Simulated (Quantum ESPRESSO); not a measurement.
# AlP: the gap against the share of exact exchange, part 2 of 3

How does the gap of AlP depend on the share of exact exchange in a hybrid functional?

Quantum ESPRESSO 7.5; DFT PBE, scalar-relativistic, plane waves, PseudoDojo norm-conserving pseudopotentials, table sr-pbe-0.4.1-standard (the session's first sound run).

So far, gap on the ground-state mesh (eV): step 2 (ground state) 1.57.

The database entry behind the starting cell differs from later determinations by our own check (0.1 to 0.3 % short, probably kX units), so it need not match the best structure at ambient conditions.

## (3) Hybrid run, α = 0.01

A share α of the semilocal exchange (in the screened form, of its short-range part) is replaced by exact exchange; cell, mesh and files are the same in all hybrid runs, which are listed by α.

This step: DFT PBE0-type hybrid, scalar-relativistic, plane waves, PseudoDojo norm-conserving pseudopotentials, table sr-pbe-0.4.1-standard (Quantum ESPRESSO 7.5).

The input, scf.in:

```
&CONTROL
  calculation = 'scf'
  prefix      = 'x'
  outdir      = './tmp'
  pseudo_dir  = './pseudo'
  tprnfor     = .false.
  tstress     = .false.
/
&SYSTEM
  ibrav        = 0
  nat          = 2
  ntyp         = 2
  ecutwfc      = 44.0
  input_dft    = 'pbe0'
  occupations  = 'fixed'
  nbnd         = 6
  nqx1         = 4
  nqx2         = 4
  nqx3         = 4
  ecutfock     = 66
  exx_fraction = 0.01
/
&ELECTRONS
  conv_thr         = 1.0d-08
  mixing_beta      = 0.7
  electron_maxstep = 100
/
ATOMIC_SPECIES
 Al     26.9815  Al.upf
 P      30.9738  P.upf
CELL_PARAMETERS angstrom
     0.000000000    2.725500000    2.725500000
     2.725500000    0.000000000    2.725500000
     2.725500000    2.725500000    0.000000000
ATOMIC_POSITIONS crystal
 Al     0.000000000   0.000000000   0.000000000
 P      0.750000000   0.750000000   0.750000000
K_POINTS automatic
 4 4 4 0 0 0
```

The run is started by

```sh
$ OMP_NUM_THREADS=1 mpirun -n 4 pw.x -nk 4 -in scf.in > scf.out
```

What it wrote:

```text
[banner, memory and clock lines left out]
Program PWSCF v.7.5

     IMPORTANT: XC functional enforced from input :
     Exchange-correlation= PBE0
                           (   6   4   8   4   0   0   0)
     EXX-fraction              =        0.25
     Any further DFT definition will be discarded
     Please, verify this is what you really want

     EXX fraction changed:   0.01
     Message from routine setup :
     BEWARE: nonlinear core correction is not consistent with hybrid XC
     Message from routine setup:
     using ibrav=0 with symmetry is DISCOURAGED, use correct ibrav instead

     EXX: q-point mesh:     4    4    4
     EXX: setup a grid of 64 q-points centered on each k-point
     (k+q)-points:
   0.0000000   0.0000000   0.0000000         1    1
   0.1767767   0.1767767  -0.1767767         2    1
  -0.3535534  -0.3535534   0.3535534         3    1
  -0.1767767  -0.1767767   0.1767767         2   -1
   0.1767767  -0.1767767   0.1767767         2    4
   0.3535534   0.0000000   0.0000000         4    1
  -0.1767767  -0.5303301   0.5303301         5    1
   0.0000000  -0.3535534   0.3535534         6    1
  -0.3535534   0.3535534  -0.3535534         3    4
  -0.1767767   0.5303301  -0.5303301         5    4
  -0.7071068   0.0000000   0.0000000         7    1
   0.1767767  -0.5303301   0.5303301         5   -4
  -0.1767767   0.1767767  -0.1767767         2   -4
   0.0000000   0.3535534  -0.3535534         6   -1
   0.1767767   0.5303301  -0.5303301         5   -1
  -0.3535534   0.0000000   0.0000000         4   -1
[...]
0.5303301  -0.5303301   0.1767767         5   -9
   0.7071068  -0.3535534   0.0000000         8   -1
   0.1767767   0.5303301   0.5303301         5    2
  -0.3535534   0.0000000  -0.3535534         6    6
   0.0000000   0.0000000  -0.3535534         4   -9
  -0.5303301  -0.5303301   0.1767767         5   12
  -0.3535534  -0.3535534   0.0000000         6  -11
  -0.1767767  -0.1767767  -0.1767767         2    2

     G-vector sticks info

     bravais-lattice index     =            0
     lattice parameter (alat)  =       7.2838  a.u.
     unit-cell volume          =     273.2531 (a.u.)^3
     number of atoms/cell      =            2
     number of atomic types    =            2
     number of electrons       =         8.00
     number of Kohn-Sham states=            6
     kinetic-energy cutoff     =      44.0000  Ry
     charge density cutoff     =     176.0000  Ry
     cutoff for Fock operator  =      66.0000  Ry
     scf convergence threshold =      1.0E-08
     mixing beta               =       0.7000
     number of iterations used =            8  plain     mixing
     Exchange-correlation= PBE0
                           (   6   4   8   4   0   0   0)
     EXX-fraction              =        0.01

     celldm(1)=   7.283834  celldm(2)=   0.000000  celldm(3)=   0.000000
     celldm(4)=   0.000000  celldm(5)=   0.000000  celldm(6)=   0.000000

     crystal axes: (cart. coord. in units of alat)
               a(1) = (   0.000000   0.707107   0.707107 )
               a(2) = (   0.707107   0.000000   0.707107 )
               a(3) = (   0.707107   0.707107   0.000000 )

     reciprocal axes: (cart. coord. in units 2 pi/alat)
               b(1) = ( -0.707107  0.707107  0.707107 )
               b(2) = (  0.707107 -0.707107  0.707107 )
               b(3) = (  0.707107  0.707107 -0.707107 )

     PseudoPot. # 1 for Al read from file:
     ./pseudo/Al.upf
     Pseudo is Norm-conserving + core correction, Zval =  3.0
     Using radial grid of 1876 points,  6 beta functions with:
                l(1) =   0
                l(2) =   0
                l(3) =   1
                l(4) =   1
                l(5) =   2
                l(6) =   2

     PseudoPot. # 2 for P  read from file:
     ./pseudo/P.upf
     Pseudo is Norm-conserving + core correction, Zval =  5.0
     Using radial grid of 1298 points,  6 beta functions with:
                l(1) =   0
                l(2) =   0
                l(3) =   1
                l(4) =   1
                l(5) =   2
                l(6) =   2

     atomic species   valence    mass     pseudopotential
     Al                3.00    26.98150     Al( 1.00)
     P                 5.00    30.97380     P ( 1.00)

     24 Sym. Ops. (no inversion) found

   Cartesian axes

     site n.     atom                  positions (alat units)
         1        Al     tau(   1) = (   0.0000000   0.0000000   0.0000000  )
         2        P      tau(   2) = (   1.0606602   1.0606602   1.0606602  )

     number of k points=     8
                       cart. coord. in units 2pi/alat
        k(    1) = (   0.0000000   0.0000000   0.0000000), wk =   0.0312500
        k(    2) = (   0.1767767   0.1767767  -0.1767767), wk =   0.2500000
        k(    3) = (  -0.3535534  -0.3535534   0.3535534), wk =   0.1250000
        k(    4) = (   0.3535534   0.0000000   0.0000000), wk =   0.1875000
        k(    5) = (  -0.1767767  -0.5303301   0.5303301), wk =   0.7500000
        k(    6) = (   0.0000000  -0.3535534   0.3535534), wk =   0.3750000
        k(    7) = (  -0.7071068   0.0000000   0.0000000), wk =   0.0937500
        k(    8) = (  -0.7071068   0.3535534   0.0000000), wk =   0.1875000

     Dense  grid:    10849 G-vectors     FFT dimensions: (  32,  32,  32)

     EXX: ACE will be initialized later

     Initial potential from superposition of free atoms

     starting charge       7.9974, renormalised to       8.0000
     Starting wfcs are    8 randomized atomic wfcs

     per-process dynamical memory:    11.3 Mb

     Self-consistent Calculation

     iteration #  1     ecut=    44.00 Ry     beta= 0.70
     Davidson diagonalization with overlap
     ethr =  1.00E-02,  avg # of iterations =  4.0

     total energy              =     -18.54564086 Ry
     estimated scf accuracy    <       0.09746735 Ry

     iteration #  2     ecut=    44.00 Ry     beta= 0.70
     Davidson diagonalization with overlap
     ethr =  1.22E-03,  avg # of iterations =  2.0

     total energy              =     -18.56805277 Ry
     estimated scf accuracy    <       0.01170141 Ry

     iteration #  3     ecut=    44.00 Ry     beta= 0.70
     Davidson diagonalization with overlap
     ethr =  1.46E-04,  avg # of iterations =  2.4

     total energy              =     -18.56956100 Ry
     estimated scf accuracy    <       0.00058234 Ry

     iteration #  4     ecut=    44.00 Ry     beta= 0.70
     Davidson diagonalization with overlap
     ethr =  7.28E-06,  avg # of iterations =  4.1

     total energy              =     -18.56969164 Ry
     estimated scf accuracy    <       0.00012841 Ry

     iteration #  5     ecut=    44.00 Ry     beta= 0.70
     Davidson diagonalization with overlap
     ethr =  1.61E-06,  avg # of iterations =  2.4

     total energy              =     -18.56972908 Ry
     estimated scf accuracy    <       0.00002373 Ry

     iteration #  6     ecut=    44.00 Ry     beta= 0.70
     Davidson diagonalization with overlap
     ethr =  2.97E-07,  avg # of iterations =  1.9

     total energy              =     -18.56973211 Ry
     estimated scf accuracy    <       0.00000046 Ry

     iteration #  7     ecut=    44.00 Ry     beta= 0.70
     Davidson diagonalization with overlap
     ethr =  5.70E-09,  avg # of iterations =  3.9

     total energy              =     -18.56973250 Ry
     estimated scf accuracy    <       0.00000013 Ry

     iteration #  8     ecut=    44.00 Ry     beta= 0.70
     Davidson diagonalization with overlap
     ethr =  1.68E-09,  avg # of iterations =  2.0

     End of self-consistent calculation

          k = 0.0000 0.0000 0.0000 (  1363 PWs)   bands (ev):

    -6.4246   5.1176   5.1176   5.1176   8.4378   9.6581

          k = 0.1768 0.1768-0.1768 (  1351 PWs)   bands (ev):

    -5.7618   1.9239   4.6704   4.6704   8.4417  10.2471

          k =-0.3536-0.3536 0.3536 (  1350 PWs)   bands (ev):

    -4.7282  -0.4501   4.3472   4.3472   7.9291   9.9094

          k = 0.3536 0.0000 0.0000 (  1355 PWs)   bands (ev):

    -5.5337   2.2170   3.8152   3.8152   7.9581   9.1872

          k =-0.1768-0.5303 0.5303 (  1348 PWs)   bands (ev):

    -4.4626   0.1871   2.4317   3.5538   7.8864  10.4198

          k = 0.0000-0.3536 0.3536 (  1340 PWs)   bands (ev):

    -4.8519   0.7504   2.2631   4.2678   8.8719  11.3043

          k =-0.7071 0.0000 0.0000 (  1362 PWs)   bands (ev):

    -4.0576  -0.2228   2.9941   2.9941   6.6596   7.5669

          k =-0.7071 0.3536 0.0000 (  1348 PWs)   bands (ev):

    -4.0068   0.1709   1.9158   2.2727   9.4262  11.0628

     highest occupied, lowest unoccupied level (ev):     5.1176    6.6596

!    total energy              =     -18.56973252 Ry
     estimated scf accuracy    <          4.5E-09 Ry

     convergence has been achieved in   8 iterations

     Using ACE for calculation of exact exchange

     EXX grid:     2445 G-vectors     FFT dimensions: (  20,  20,  20)
     ACE projected onto     6 (nbndproj) and applied to     6 (nbnd) bands

     EXX: now go back to refine exchange calculation

     per-process dynamical memory:    63.3 Mb

     Self-consistent Calculation

     iteration #  1     ecut=    44.00 Ry     beta= 0.70
     Davidson diagonalization with overlap
     ethr =  1.68E-09,  avg # of iterations =  6.6

     total energy              =     -18.55856442 Ry
     estimated scf accuracy    <       0.00000045 Ry

     iteration #  2     ecut=    44.00 Ry     beta= 0.70
     Davidson diagonalization with overlap
     ethr =  5.64E-09,  avg # of iterations =  1.1

     total energy              =     -18.55856445 Ry
     estimated scf accuracy    <       0.00000003 Ry

     iteration #  3     ecut=    44.00 Ry     beta= 0.70
     Davidson diagonalization with overlap
     ethr =  3.79E-10,  avg # of iterations =  2.0

     End of self-consistent calculation

          k = 0.0000 0.0000 0.0000 (  1363 PWs)   bands (ev):

    -6.5097   5.0853   5.0853   5.0853   8.4722   9.6920

          k = 0.1768 0.1768-0.1768 (  1351 PWs)   bands (ev):

    -5.8440   1.8786   4.6363   4.6363   8.4736  10.2828

          k =-0.3536-0.3536 0.3536 (  1350 PWs)   bands (ev):

    -4.8053  -0.5086   4.3114   4.3114   7.9598   9.9429

          k = 0.3536 0.0000 0.0000 (  1355 PWs)   bands (ev):

    -5.6149   2.1739   3.7772   3.7772   7.9855   9.2184

          k =-0.1768-0.5303 0.5303 (  1348 PWs)   bands (ev):

    -4.5387   0.1328   2.3886   3.5144   7.9132  10.4544

          k = 0.0000-0.3536 0.3536 (  1340 PWs)   bands (ev):

    -4.9299   0.6991   2.2188   4.2319   8.9031  11.3442

          k =-0.7071 0.0000 0.0000 (  1362 PWs)   bands (ev):

    -4.1316  -0.2792   2.9517   2.9517   6.6814   7.5936

          k =-0.7071 0.3536 0.0000 (  1348 PWs)   bands (ev):

    -4.0809   0.1172   1.8692   2.2291   9.4548  11.1048

     highest occupied, lowest unoccupied level (ev):     5.0853    6.6814

!    total energy              =     -18.55856446 Ry
     estimated scf accuracy    <          1.5E-09 Ry

     convergence has been achieved in   3 iterations

     Using ACE for calculation of exact exchange
     ACE projected onto     6 (nbndproj) and applied to     6 (nbnd) bands

     total energy              =     -18.55856448 Ry
     Harris-Foulkes estimate   =     -18.55856448 Ry
     est. exchange err (dexx)  =       0.00000003 Ry
     - averaged Fock potential =       0.08953241 Ry
     + Fock energy (ACE)       =      -0.04476970 Ry

     EXX: now go back to refine exchange calculation

     per-process dynamical memory:    63.5 Mb

     Self-consistent Calculation

     iteration #  1     ecut=    44.00 Ry     beta= 0.70
     Davidson diagonalization with overlap
     ethr =  3.79E-10,  avg # of iterations =  1.5

     Threshold (ethr) on eigenvalues was too large:
     Diagonalizing with lowered threshold

     Davidson diagonalization with overlap
     ethr =  2.88E-13,  avg # of iterations =  6.4

     End of self-consistent calculation

          k = 0.0000 0.0000 0.0000 (  1363 PWs)   bands (ev):

    -6.5096   5.0853   5.0853   5.0853   8.4724   9.6920

          k = 0.1768 0.1768-0.1768 (  1351 PWs)   bands (ev):

    -5.8439   1.8786   4.6363   4.6363   8.4736  10.2828

          k =-0.3536-0.3536 0.3536 (  1350 PWs)   bands (ev):

    -4.8052  -0.5086   4.3114   4.3114   7.9599   9.9429

          k = 0.3536 0.0000 0.0000 (  1355 PWs)   bands (ev):

    -5.6148   2.1739   3.7772   3.7772   7.9856   9.2185

          k =-0.1768-0.5303 0.5303 (  1348 PWs)   bands (ev):

    -4.5386   0.1328   2.3887   3.5144   7.9132  10.4544

          k = 0.0000-0.3536 0.3536 (  1340 PWs)   bands (ev):

    -4.9298   0.6992   2.2189   4.2319   8.9032  11.3442

          k =-0.7071 0.0000 0.0000 (  1362 PWs)   bands (ev):

    -4.1315  -0.2792   2.9517   2.9517   6.6815   7.5937

          k =-0.7071 0.3536 0.0000 (  1348 PWs)   bands (ev):

    -4.0808   0.1172   1.8693   2.2291   9.4548  11.1048

     highest occupied, lowest unoccupied level (ev):     5.0853    6.6815

!    total energy              =     -18.55856448 Ry
     estimated scf accuracy    <          9.8E-11 Ry

     convergence has been achieved in   1 iterations

     Using ACE for calculation of exact exchange
     ACE projected onto     6 (nbndproj) and applied to     6 (nbnd) bands
     BEWARE: negative dexx:  -0.122E-09

!!   total energy              =     -18.55856448 Ry
     Harris-Foulkes estimate   =     -18.55856448 Ry
     est. exchange err (dexx)  =          1.2E-10 Ry
     - averaged Fock potential =       0.08953949 Ry
     + Fock energy (ACE)       =      -0.04476979 Ry

     EXX self-consistency reached

     XML data file, charge density, pseudopotentials, collected wavefunctions
```

Elapsed: 3.2 s, on 4 MPI ranks of Arm Neoverse V1, shared host; peak memory 0.1 GiB; 12 s of CPU time.

This step gave:

| Item | Value |
| --- | --- |
| free energy | -252.5021 eV |
| energy per atom | -126.2511 eV |
| gap on the mesh of this run | 1.596 eV |

At α = 0.01 the gap is 1.596 eV.

## (4) Hybrid run, α = 0.05

Against step 3, at the same geometry, the exact exchange changes.

scf.in, as its differences from that of step 3:

```diff
@@ -20,3 +20,3 @@
   ecutfock     = 66
-  exx_fraction = 0.01
+  exx_fraction = 0.05
 /
```

What it wrote:

```text
[banner, memory and clock lines left out]
Program PWSCF v.7.5

     IMPORTANT: XC functional enforced from input :
     Exchange-correlation= PBE0
                           (   6   4   8   4   0   0   0)
     EXX-fraction              =        0.25
     Any further DFT definition will be discarded
     Please, verify this is what you really want

     EXX fraction changed:   0.05
     Message from routine setup :
     BEWARE: nonlinear core correction is not consistent with hybrid XC
[...]
convergence has been achieved in   2 iterations

     Using ACE for calculation of exact exchange
     ACE projected onto     6 (nbndproj) and applied to     6 (nbnd) bands
     BEWARE: negative dexx:  -0.404E-08

!!   total energy              =     -18.51396551 Ry
     Harris-Foulkes estimate   =     -18.51396551 Ry
     est. exchange err (dexx)  =          4.0E-09 Ry
     - averaged Fock potential =       0.44797657 Ry
     + Fock energy (ACE)       =      -0.22399265 Ry

     EXX self-consistency reached

     XML data file, charge density, pseudopotentials, collected wavefunctions
```

Elapsed: 3.2 s, on 4 MPI ranks; peak memory 0.1 GiB.

At α = 0.05 the gap is 1.814 eV, +218 meV from α = 0.01.

## (5) Hybrid run, α = 0.1

Against step 4, at the same geometry, the exact exchange changes.

scf.in, as its differences from that of step 4:

```diff
@@ -20,3 +20,3 @@
   ecutfock     = 66
-  exx_fraction = 0.05
+  exx_fraction = 0.1
 /
```

What it wrote:

```text
[banner, memory and clock lines left out]
Program PWSCF v.7.5

     IMPORTANT: XC functional enforced from input :
     Exchange-correlation= PBE0
                           (   6   4   8   4   0   0   0)
     EXX-fraction              =        0.25
     Any further DFT definition will be discarded
     Please, verify this is what you really want

     EXX fraction changed:   0.10
     Message from routine setup :
     BEWARE: nonlinear core correction is not consistent with hybrid XC
[...]
convergence has been achieved in   1 iterations

     Using ACE for calculation of exact exchange
     ACE projected onto     6 (nbndproj) and applied to     6 (nbnd) bands
     BEWARE: negative dexx:  -0.851E-08

!!   total energy              =     -18.45837792 Ry
     Harris-Foulkes estimate   =     -18.45837792 Ry
     est. exchange err (dexx)  =          8.5E-09 Ry
     - averaged Fock potential =       0.89667079 Ry
     + Fock energy (ACE)       =      -0.44833932 Ry

     EXX self-consistency reached

     XML data file, charge density, pseudopotentials, collected wavefunctions
```

The job ended after 3.9 s (4 MPI ranks; peak memory 0.1 GiB; 15 s of CPU time).

At α = 0.1 the gap is 2.090 eV, +276 meV from α = 0.05.

## (6) Hybrid run, α = 0.15

Against step 5, at the same geometry, the exact exchange changes.

scf.in, as its differences from that of step 5:

```diff
@@ -20,3 +20,3 @@
   ecutfock     = 66
-  exx_fraction = 0.1
+  exx_fraction = 0.15
 /
```

What it wrote:

```text
[banner, memory and clock lines left out]
Program PWSCF v.7.5

     IMPORTANT: XC functional enforced from input :
     Exchange-correlation= PBE0
                           (   6   4   8   4   0   0   0)
     EXX-fraction              =        0.25
     Any further DFT definition will be discarded
     Please, verify this is what you really want

     EXX fraction changed:   0.15
     Message from routine setup :
     BEWARE: nonlinear core correction is not consistent with hybrid XC
[...]
convergence has been achieved in   1 iterations

     Using ACE for calculation of exact exchange
     ACE projected onto     6 (nbndproj) and applied to     6 (nbnd) bands
     BEWARE: negative dexx:  -0.871E-08

!!   total energy              =     -18.40296406 Ry
     Harris-Foulkes estimate   =     -18.40296406 Ry
     est. exchange err (dexx)  =          8.7E-09 Ry
     - averaged Fock potential =       1.34603811 Ry
     + Fock energy (ACE)       =      -0.67302245 Ry

     EXX self-consistency reached

     XML data file, charge density, pseudopotentials, collected wavefunctions
```

The job ended after 4.5 s (4 MPI ranks; peak memory 0.1 GiB; 18 s of CPU time).

At α = 0.15 the gap is 2.368 eV, +278 meV from α = 0.1.

## (7) Hybrid run, α = 0.2

The geometry of step 6 again, with the exact exchange changed.

scf.in, as its differences from that of step 6:

```diff
@@ -20,3 +20,3 @@
   ecutfock     = 66
-  exx_fraction = 0.15
+  exx_fraction = 0.2
 /
```

What it wrote:

```text
[banner, memory and clock lines left out]
Program PWSCF v.7.5

     IMPORTANT: XC functional enforced from input :
     Exchange-correlation= PBE0
                           (   6   4   8   4   0   0   0)
     EXX-fraction              =        0.25
     Any further DFT definition will be discarded
     Please, verify this is what you really want

     EXX fraction changed:   0.20
     Message from routine setup :
     BEWARE: nonlinear core correction is not consistent with hybrid XC
[...]
convergence has been achieved in   1 iterations

     Using ACE for calculation of exact exchange
     ACE projected onto     6 (nbndproj) and applied to     6 (nbnd) bands
     BEWARE: negative dexx:  -0.682E-08

!!   total energy              =     -18.34771854 Ry
     Harris-Foulkes estimate   =     -18.34771854 Ry
     est. exchange err (dexx)  =          6.8E-09 Ry
     - averaged Fock potential =       1.79605311 Ry
     + Fock energy (ACE)       =      -0.89802452 Ry

     EXX self-consistency reached

     XML data file, charge density, pseudopotentials, collected wavefunctions
```

Elapsed: 5.2 s, on 4 MPI ranks; peak memory 0.1 GiB.

At α = 0.2 the gap is 2.649 eV, +281 meV from α = 0.15.

(Part 2 of 3 ends here.)

[Launcher and loader lines and one remark on files are left out of these logs.]

[Logs are printed without paths, hosts, clocks, repeated set-up lines and the standing remarks that a program may print on its own settings, such as how far it seeks lower states.]

[Hosts, paths, dates, database ids (printed as entryN), source tags and the programs' standing remarks are cut or masked in the printed files.]
